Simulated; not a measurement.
## Charge state +1 of H_i (bond centre, by O) in LaOF (P4/nmm)

One charge state (+1) of a hydrogen interstitial in LaOF (P4/nmm), run in a cell of 24 host atoms with 1 H put in.

Program: an electronic-structure code. Level of theory: plane-wave PAW DFT, LDA; relaxation and single points of a defect supercell at fixed charge in a uniform background. Results are calculated unless marked as measured.

## Step 1: Set-up

The cell holds 25 atoms: 8 La, 8 O, 8 F and 1 H. Its edges and angles: a = 8.040 Å, b = 8.040 Å, c = 8.040 Å, α = 120.3°, β = 120.3°, γ = 89.5°. It derives from LaOF (space group P4/nmm). Nearest the centre at fractional (0.304, 0.179, 0.875): H25 at 0.00 Å, O9 at 1.17 Å, La1 at 1.18 Å, O13 at 2.32 Å, O15 at 2.32 Å, F24 at 2.45 Å, La7 at 2.91 Å, La5 at 2.91 Å. The cell carries charge +1.

Screening for the image-charge correction: ε∞ = (3.78, 3.78, 3.33), ε0 = (17.99, 17.99, 12.96), computed on the host (DFPT, PBEsol, on the r2SCAN cell), and a cell off the functional's own equilibrium shifts the ionic part.

The cell's shortest repeat is 8.0 Å.

## Step 2: Relaxing the atoms, LDA

Random displacements of about 0.08 Å break the site symmetry at the start, so that the relaxation can reach a distorted minimum if there is one. Forces are taken at the zone centre alone. The cell holds 1 electron fewer than the neutral one, with a uniform background that keeps it neutral on the whole.

Contents of qp1.relax_smeared/input.yaml:

```yaml
crystal:
  lattice:
    - [-4.00119479, 4.00119479, 5.71217699]
    - [4.00119479, -4.00119479, 5.71217699]
    - [4.00119479, 4.00119479, -5.71217699]
  atoms:
    - { symbol: La, position: [0.35900089, 0.10900089, 0.75] }
    - { symbol: La, position: [0.35900089, 0.60900089, 0.25] }
    - { symbol: La, position: [0.85900089, 0.10900089, 0.25] }
    - { symbol: La, position: [0.85900089, 0.60900089, 0.75] }
    - { symbol: La, position: [0.39099911, 0.14099911, 0.25] }
    - { symbol: La, position: [0.39099911, 0.64099911, 0.75] }
    - { symbol: La, position: [0.89099911, 0.14099911, 0.75] }
    - { symbol: La, position: [0.89099911, 0.64099911, 0.25] }
    - { symbol: O, position: [0.25, 0.25, 0.0] }
    - { symbol: O, position: [0.25, 0.75, 0.5] }
    - { symbol: O, position: [0.75, 0.25, 0.5] }
    - { symbol: O, position: [0.75, 0.75, 0.0] }
    - { symbol: O, position: [0.0, 0.0, 0.5] }
    - { symbol: O, position: [0.0, 0.5, 0.0] }
    - { symbol: O, position: [0.5, 0.0, 0.0] }
    - { symbol: O, position: [0.5, 0.5, 0.5] }
    - { symbol: F, position: [0.25, 0.25, 0.5] }
    - { symbol: F, position: [0.25, 0.75, 0.0] }
    - { symbol: F, position: [0.75, 0.25, 0.0] }
    - { symbol: F, position: [0.75, 0.75, 0.5] }
    - { symbol: F, position: [0.0, 0.0, 0.0] }
    - { symbol: F, position: [0.0, 0.5, 0.5] }
    - { symbol: F, position: [0.5, 0.0, 0.5] }
    - { symbol: F, position: [0.5, 0.5, 0.0] }
  supercell: [1, 1, 1]
  defects:
    - { interstitial: { symbol: H, position: [0.303926, 0.178926, 0.875] } }
total_charge: 1
basis:
  ecutwfc: 420
  xc_grid: 2
hamiltonian:
  xc: lda
kpoints:
  mp_grid: { grid: [1, 1, 1] }
scf:
  occupations: { method: fermi_dirac, width: 0.01 }
  max_iter: 60
output:
  forces: true
  charged_corrections:
    epsilon: [3.78, 3.78, 3.33]
    static_epsilon: [17.99, 17.99, 12.96]
relax:
  f_tol: 0.01
  max_steps: 80
  random_displacement: { amplitude: 0.08, seed: 7 }
checkpoint:
  write: "../qp1.relax_smeared.run"
  compress: false
  write_wavefunctions: true
  write_every: 100000
```

Run with:

```sh
$ dft run input.yaml --threads 4 --pin off --max-ram 7536MiB --backend cpu --events-out ev --progress --plain --runs-dir out
```

Numbers of over 12 decimals in the logs are rounded to 6 here.

Output:

```text
[... repeated set-up lines and file paths are left out, and long positions are rounded to six places ...]
Engine: dft, x86_64-unknown-linux-gnu
Pseudopotentials: kind: paw
Pseudopotential: La, paw, valence charge 11, recommended cutoff 420 eV (normal), La.paw
Pseudopotential: O, paw, valence charge 6, recommended cutoff 420 eV (normal), O.paw
Pseudopotential: F, paw, valence charge 7, recommended cutoff 420 eV (normal), F.paw
Pseudopotential: H, paw, valence charge 1, recommended cutoff 420 eV (normal), H.paw
Functional definition: SPW92
  exchange = slater_x
  correlation = pw_c
Crystal: 25 atoms, lattice volume = 365.798 Å³
Basis set: ecut = 420 eV, 7183 PW (Γ), exchange–correlation on 108×108×108 points (8 copies of the dense FFT grid, shifted against one another)
Bands: 121, of which v1, the nominal top of the filled ones, is band 96 counted from 1 (95 counted from 0)
Symmetry: 1 space group operations
k-points: 1
Non-local potential: La, projectors of the file, l = 0: 3, l = 1: 2, l = 2: 2, l = 3: 3
Non-local potential: O, projectors of the file, l = 0: 2, l = 1: 2, l = 2: 1
Non-local potential: F, projectors of the file, l = 0: 2, l = 1: 2, l = 2: 1
Non-local potential: H, projectors of the file, l = 0: 2, l = 1: 1
PAW form: soft (Blöchl's): semilocal exchange-correlation on the pseudo side does not see the compensation charge
PAW frozen core: La, regenerated for the run's functional, and the local potential with it (the file was generated under x = pbe(κ = 0.804, μ = 0.219515), c = pbe(β = 0.066725))
PAW frozen core: O, regenerated for the run's functional, and the local potential with it (the file was generated under x = pbe(κ = 0.804, μ = 0.219515), c = pbe(β = 0.066725))
PAW frozen core: F, regenerated for the run's functional, and the local potential with it (the file was generated under x = pbe(κ = 0.804, μ = 0.219515), c = pbe(β = 0.066725))
PAW one-centre angular grid: La, 590 points (default); XC on 64 Gauss nodes
PAW one-centre angular grid: O, 110 points (default); XC on 64 Gauss nodes
PAW one-centre angular grid: F, 110 points (default); XC on 64 Gauss nodes
PAW one-centre angular grid: H, 110 points (default); XC on 64 Gauss nodes
Initial density: superposition of atomic densities (neutral atoms scaled as one to the charged cell's electrons: chi_scale 0, normalization atom), corrected by the library's trained network
Initial wavefunctions: pseudopotential atomic-orbital guess
Functional: x = slater, c = lda
SCF iter   1: F=—  HF=-59467.495728 eV  |F-HF|=—  |Δ(HF+E_count)|=         —  Δρ=1.85e-2  dr2=1.65e0  ethr=1.77e-3  ⟨swp⟩=7.0  Hψ=529  notcnv=0  defer=15
preconditioner: auto → Resta (q_TF=auto, 2.450 Å⁻¹)  ε∞=4.9  [insulator: Δε(μ)=2.618 eV  Ē_g=13.009 eV  σ=0.010 eV  W_gap=1.00  n_scr=88 (ndim 8)  ℏωp=25.8 eV  f_vac=0.066  D(μ)=0.00/eV (n_scr^D=0)  ε∞_Penn≈4.9]
SCF iter   2: F=—  HF=-59467.129796 eV  |F-HF|=—  |Δ(HF+E_count)|=   3.66e-1  Δρ=8.72e-3  dr2=2.90e-1  ethr=8.61e-4  ⟨swp⟩=4.0  Hψ=254  notcnv=0  defer=19
SCF iter   3: F=—  HF=-59467.056640 eV  |F-HF|=—  |Δ(HF+E_count)|=   7.32e-2  Δρ=3.77e-3  dr2=9.10e-2  ethr=1.51e-4  ⟨swp⟩=4.0  Hψ=194  notcnv=0  defer=19
SCF iter   4: F=—  HF=-59467.030440 eV  |F-HF|=—  |Δ(HF+E_count)|=   2.62e-2  Δρ=1.27e-3  dr2=9.17e-3  ethr=4.74e-5  ⟨swp⟩=4.0  Hψ=215  notcnv=0  defer=19
SCF iter   5: F=—  HF=-59467.028996 eV  |F-HF|=—  |Δ(HF+E_count)|=   1.44e-3  Δρ=9.40e-4  dr2=2.73e-3  ethr=4.77e-6  ⟨swp⟩=3.0  Hψ=232  notcnv=0  defer=19
SCF iter   6: F=—  HF=-59467.028494 eV  |F-HF|=—  |Δ(HF+E_count)|=   5.01e-4  Δρ=2.48e-4  dr2=2.64e-4  ethr=1.42e-6  ⟨swp⟩=3.0  Hψ=195  notcnv=0  defer=19
SCF iter   7: F=—  HF=-59467.028503 eV  |F-HF|=—  |Δ(HF+E_count)|=   8.39e-6  Δρ=1.02e-4  dr2=3.92e-5  ethr=1.37e-7  ⟨swp⟩=3.0  Hψ=200  notcnv=0  defer=19
SCF iter   8: F=—  HF=-59467.028509 eV  |F-HF|=—  |Δ(HF+E_count)|=   5.81e-6  Δρ=6.97e-5  dr2=1.54e-5  ethr=2.04e-8  ⟨swp⟩=2.0  Hψ=208  notcnv=0  defer=19
SCF iter   9: F=-59467.028507 eV  HF=-59467.028507 eV  |F-HF|=1.31e-8  |Δ(HF+E_count)|=   2.01e-6  Δρ=1.53e-5  dr2=1.13e-6  ethr=1.30e-9  ⟨swp⟩=3.0  Hψ=506  notcnv=0
SCF 1 converged in 9 iterations: F = -59467.028507 eV  dr2 = 1.13e-6
  greatest PAW one-centre occupation: 0.974 electrons in one spin orbital (limit 2), on the La atom at site 3 (counted from 0), in its partial waves of l = 0
relax step   1: F+E_penalty+E_count = -59467.02850654 eV  Δ(F+E_penalty+E_count) = +0.000e0 eV  max|allowed force component| = 2.929e1 eV/Å  Δτ_max = 0.0000 Å  (9 SCF iters, dr2 threshold 2.50e-6 eV, accepted)
[... the SCF cycles and remarks between the steps are left out from here to the last step ...]
relax step   2: F+E_penalty+E_count = -59473.57878866 eV  Δ(F+E_penalty+E_count) = -6.550e0 eV  max|allowed force component| = 9.378e0 eV/Å  Δτ_max = 0.1902 Å  (6 SCF iters, dr2 threshold 1.00e-4 eV, accepted)
relax step   3: F+E_penalty+E_count = -59475.66881399 eV  Δ(F+E_penalty+E_count) = -2.090e0 eV  max|allowed force component| = 2.772e0 eV/Å  Δτ_max = 0.1942 Å  (7 SCF iters, dr2 threshold 1.00e-4 eV, accepted)
relax step   4: F+E_penalty+E_count = -59476.21619493 eV  Δ(F+E_penalty+E_count) = -5.474e-1 eV  max|allowed force component| = 1.554e0 eV/Å  Δτ_max = 0.1621 Å  (6 SCF iters, dr2 threshold 1.00e-4 eV, accepted)
relax step   5: F+E_penalty+E_count = -59476.43411002 eV  Δ(F+E_penalty+E_count) = -2.179e-1 eV  max|allowed force component| = 5.565e-1 eV/Å  Δτ_max = 0.2000 Å  (5 SCF iters, dr2 threshold 1.00e-4 eV, accepted)
relax step   6: F+E_penalty+E_count = -59476.60458422 eV  Δ(F+E_penalty+E_count) = -1.705e-1 eV  max|allowed force component| = 1.154e0 eV/Å  Δτ_max = 0.2000 Å  (6 SCF iters, dr2 threshold 3.97e-5 eV, accepted)
relax step   7: F+E_penalty+E_count = -59476.80504405 eV  Δ(F+E_penalty+E_count) = -2.005e-1 eV  max|allowed force component| = 1.309e0 eV/Å  Δτ_max = 0.2000 Å  (6 SCF iters, dr2 threshold 1.00e-4 eV, accepted)
relax step   8: F+E_penalty+E_count = -59477.02406298 eV  Δ(F+E_penalty+E_count) = -2.190e-1 eV  max|allowed force component| = 7.884e-1 eV/Å  Δτ_max = 0.1982 Å  (6 SCF iters, dr2 threshold 1.00e-4 eV, accepted)
relax step   9: F+E_penalty+E_count = -59477.09365396 eV  Δ(F+E_penalty+E_count) = -6.959e-2 eV  max|allowed force component| = 9.711e-2 eV/Å  Δτ_max = 0.1348 Å  (6 SCF iters, dr2 threshold 1.00e-4 eV, accepted)
relax step  10: F+E_penalty+E_count = -59477.09656549 eV  Δ(F+E_penalty+E_count) = -2.912e-3 eV  max|allowed force component| = 2.310e-2 eV/Å  Δτ_max = 0.0120 Å  (6 SCF iters, dr2 threshold 5.89e-7 eV, accepted)
SCF iter   1: F=—  HF=-59477.096701 eV  |F-HF|=—  |Δ(HF+E_count)|=         —  Δρ=2.39e-4  dr2=1.25e-4  ethr=9.51e-7  ⟨swp⟩=5.0  Hψ=328  notcnv=0  defer=21
SCF iter   2: F=—  HF=-59477.096658 eV  |F-HF|=—  |Δ(HF+E_count)|=   4.22e-5  Δρ=1.14e-4  dr2=2.70e-5  ethr=6.49e-8  ⟨swp⟩=2.0  Hψ=211  notcnv=0  defer=21
SCF iter   3: F=—  HF=-59477.096668 eV  |F-HF|=—  |Δ(HF+E_count)|=   9.28e-6  Δρ=4.46e-5  dr2=5.87e-6  ethr=1.41e-8  ⟨swp⟩=2.0  Hψ=188  notcnv=0  defer=21
SCF iter   4: F=—  HF=-59477.096667 eV  |F-HF|=—  |Δ(HF+E_count)|=   1.22e-6  Δρ=1.17e-5  dr2=2.70e-7  ethr=3.06e-9  ⟨swp⟩=2.0  Hψ=179  notcnv=0  defer=21
SCF iter   5: F=-59477.096666 eV  HF=-59477.096667 eV  |F-HF|=1.37e-8  |Δ(HF+E_count)|=   4.00e-8  Δρ=3.04e-6  dr2=2.57e-8  ethr=5.21e-11  ⟨swp⟩=5.0  Hψ=425  notcnv=0
SCF 11 converged in 5 iterations: F = -59477.096666 eV  dr2 = 2.57e-8
relax step  11: F+E_penalty+E_count = -59477.09666649 eV  Δ(F+E_penalty+E_count) = -1.010e-4 eV  max|allowed force component| = 2.761e-3 eV/Å  Δτ_max = 0.0028 Å  (5 SCF iters, accepted)
NSCF: frozen V_eff on 1 k-points
the band table was solved once a step of the walk had ended and its energy, with any forces and stress, was formed, with the checks that follow a solve (719 applications of the Hamiltonian). They found nothing against the state; [...]
SCF converged after 5 iterations
Free energy (F): -59477.096666 eV
Harris-Foulkes:  -59477.096667 eV  (|F-HF|=1.37e-8)
Internal energy: -59477.096666 eV  (E = F + TS)
E sigma→0 (E₀):  -59477.096666 eV
Fermi energy:    10.725356 eV
--- Per-component energies (eV) ---
  E_band       = -294.332302
  E_kinetic    = 4604.518132
  E_local      = -9594.834137  (includes V_loc(G=0)·N_el)
  E_nonlocal   = 1809.887042
  E_hartree    = 3509.127759
  E_xc         = -2326.728444
  E_vxc        = -2753.622991  (∫ρ·V_xc dr)
  E_paw        = -44637.174907  (= ΣΔE_a)
  E_vpaw       = -1378.570784  (= ΣTr[D̂ρ^β])
  E_aug_tail   = 0.034993  (compensation charges beyond the density's cutoff)
  E_ewald      = -12846.190221
  E_core_change = 4.263116  (= ΣΔE_core)
  E_smearing   = -0.000000  (= −TS)
  E_closure    = 0.000000  (closes the sum)
  E_deformation_potential = 19.401904  (in the stress; not in F)
  Σ components = -59477.096666   (vs F -59477.096666, Δ=0.00e0)
--- Forces (eV/Å), atoms counted from 1 ---
  atom   1  La    -0.00022639     0.00275726     0.00033448
  atom   2  La    -0.00035033     0.00071844     0.00065125
  atom   3  La     0.00048871     0.00155115     0.00059455
  atom   4  La     0.00080415     0.00106077    -0.00016007
  atom   5  La     0.00046580    -0.00107215    -0.00033431
  atom   6  La     0.00097991     0.00044343     0.00009037
  atom   7  La     0.00215504    -0.00016623    -0.00108242
  atom   8  La     0.00156889     0.00103559    -0.00019749
  atom   9  O     -0.00217879    -0.00232605    -0.00001563
  atom  10  O      0.00104882     0.00061805     0.00086663
  atom  11  O      0.00083107     0.00046073    -0.00051998
  atom  12  O     -0.00039435     0.00037826    -0.00014813
  atom  13  O     -0.00144294    -0.00105531     0.00028674
  atom  14  O     -0.00053519     0.00024058     0.00003399
  atom  15  O      0.00020651    -0.00071536    -0.00045416
  atom  16  O      0.00014544     0.00064536     0.00012176
  atom  17  F     -0.00172460    -0.00032721     0.00061002
  atom  18  F      0.00037749    -0.00005663     0.00025750
  atom  19  F     -0.00111297    -0.00144119    -0.00018064
  atom  20  F     -0.00042332    -0.00145620    -0.00088945
  atom  21  F     -0.00087882    -0.00083816    -0.00035929
  atom  22  F     -0.00006988    -0.00017901    -0.00002675
  atom  23  F     -0.00031089    -0.00088645     0.00000388
  atom  24  F     -0.00107241    -0.00104802     0.00026671
  atom  25  H      0.00152498     0.00157025     0.00013981
  max |Σ_I F_I| component: 1.24e-4 eV/Å
--- Charged-cell corrections in eV (Makov–Payne, q = +1.000 e, ε = [17.990, 17.990, 12.960]) ---
  F (periodic)     = -59477.096666  (uncorrected; the corrections below are reported, never added to it)
  E_corr1          = +0.180108  (monopole, q²α_M/2ε̄L, of the cell on which ε is isotropic)
  F Makov-Payne    = -59476.916559  (F + E_corr1; no measured alignment; for a localised charge, not one spread in a band: unchecked)
  no potential alignment in this run, which stands beside a crystal: run the host's input off dft write-host-input, and read the two finished runs by dft place-levels (neither reads a slab, a wire or a sheet, whose cell leaves a vacuum)
--- Band table (eV) ---
  k-point 0: bands = ["-21.1091", "-20.9354", "-20.8563", "-20.7819", [... 113 left out ...] "14.0311", "14.0337", "14.0488", "14.0602"]
--- Relaxed structure (11 steps of the walk, 11 accepted, 0 SCFs on fresh bases) ---
  F+E_penalty+E_count = -59477.09666649 eV   max|allowed force component| = 2.761e-3 eV/Å
  atoms:
    - { symbol: La, position: [0.391344, 0.103578, 0.749250] }
    - { symbol: La, position: [0.357814, 0.605904, 0.243548] }
    - { symbol: La, position: [0.869531, 0.114241, 0.265407] }
    - { symbol: La, position: [0.859981, 0.611636, 0.753180] }
    - { symbol: La, position: [0.389713, 0.136674, 0.243561] }
    - { symbol: La, position: [0.397173, 0.640595, 0.753187] }
    - { symbol: La, position: [0.861889, 0.144728, 0.749265] }
    - { symbol: La, position: [0.899835, 0.650206, 0.265398] }
    - { symbol: O, position: [0.239554, 0.237076, -0.024866] }
    - { symbol: O, position: [0.259859, 0.753531, 0.502128] }
    - { symbol: O, position: [0.746243, 0.247632, 0.502136] }
    - { symbol: O, position: [0.759005, 0.756555, 0.014050] }
    - { symbol: O, position: [0.022361, 0.019894, 0.540760] }
    - { symbol: O, position: [-0.002262, 0.497628, 0.002365] }
    - { symbol: O, position: [0.508606, 0.003796, 0.002372] }
    - { symbol: O, position: [0.497428, 0.494962, 0.490893] }
    - { symbol: F, position: [0.258960, 0.246501, 0.502378] }
    - { symbol: F, position: [0.251517, 0.749030, -0.000950] }
    - { symbol: F, position: [0.761272, 0.258798, 0.018560] }
    - { symbol: F, position: [0.747380, 0.754917, 0.502365] }
    - { symbol: F, position: [-0.000825, 0.004609, 0.002191] }
    - { symbol: F, position: [0.006081, 0.503621, 0.508198] }
    - { symbol: F, position: [0.494344, -0.008143, 0.484699] }
    - { symbol: F, position: [0.507001, 0.496616, 0.002199] }
    - { symbol: H, position: [0.144827, 0.142335, 0.785686] }
```

Wall time 7.3 s (4 threads of Intel Xeon 6975P-C (Granite Rapids), shared host); peak memory 0.57 GiB.

Relaxation path:

```csv
step,energy less that of the first step (eV),largest force component (eV/Å)
1,0.0000,29.2923
2,-6.5503,9.3781
3,-8.6403,2.7722
4,-9.1877,1.5541
5,-9.4056,0.5565
6,-9.5761,1.1543
7,-9.7765,1.3094
8,-9.9956,0.7884
9,-10.0651,0.0971
10,-10.0681,0.0231
11,-10.0682,0.0028
```

The atoms that moved most (Å, from the sites as typed, ahead of the random displacement, the mean shift of all atoms taken out):

```csv
atom,dx,dy,dz,length
H25,0.125,-0.835,-0.592,1.031
La1,-0.162,0.161,0.174,0.287
O13,0.146,0.186,0.025,0.237
La7,0.121,-0.121,-0.125,0.212
O9,-0.117,-0.077,0.025,0.142
F19,0.057,0.097,0.025,0.115
La3,0.033,0.096,0.018,0.103
La8,0.056,0.073,0.031,0.097
```

The relaxed structure:

```xyz
25
Lattice="-4.0012 4.0012 5.7122 4.0012 -4.0012 5.7122 4.0012 4.0012 -5.7122" Properties=species:S:1:pos:R:3 pbc="T T T"
La    1.8465    4.1493   -1.4528
La    1.9671   -0.0182    4.1137
La   -1.9601    4.0840    4.1034
La    2.0199    4.0073    4.1038
La   -0.0379    1.9870    1.6155
La    3.9876    2.0397    1.6256
La    0.1285    5.8675    1.4700
La    0.0631    2.0607    7.3381
O    -0.1094   -0.0896    2.8646
O     3.9844    0.0338    2.9204
O     0.0141    4.0042    2.8089
O     0.0464    0.0660    8.5769
O     2.1538    2.1736   -2.8476
O     2.0096   -1.9907    2.8161
O    -2.0103    2.0293    2.9134
O     1.9543    1.9740    2.8646
F     1.9603    2.0600    0.0176
F     1.9868   -1.9944    5.7207
F    -1.9362    2.0848    5.7208
F     2.0402    1.9799    5.7118
F     0.0305   -0.0130    0.0091
F     4.0242    0.0426    0.0086
F    -0.0712    3.9499    0.0086
F    -0.0328    0.0503    5.7203
H     3.1337    3.1537   -2.8477
```

The largest force component ends at 0.0028 eV/Å, within the tolerance of 0.01 eV/Å. The energy fell by 10.07 eV, counted from the randomly displaced start.

Neighbours of H25 at the end:

```csv
atom,distance (Å)
O9,1.072
O13,1.386
La7,2.143
La1,2.143
O15,3.096
O14,3.096
F21,3.107
F24,3.108
```

(Continued in part 2 of 2.)

[Logs are printed without paths, hosts, clocks, repeated set-up lines and the standing remarks that a program may print on its own settings, such as how far it seeks lower states.]

[Hosts, paths, dates, database ids (printed as entryN), source tags and the programs' standing remarks are cut or masked in the printed files.]

[A defect's name tells the site on which it was built; relaxed atoms can leave that site.]

[For some hosts the program warned that the k-mesh of the response run may be too coarse for force constants and the static dielectric constant; such warnings are not shown here.]
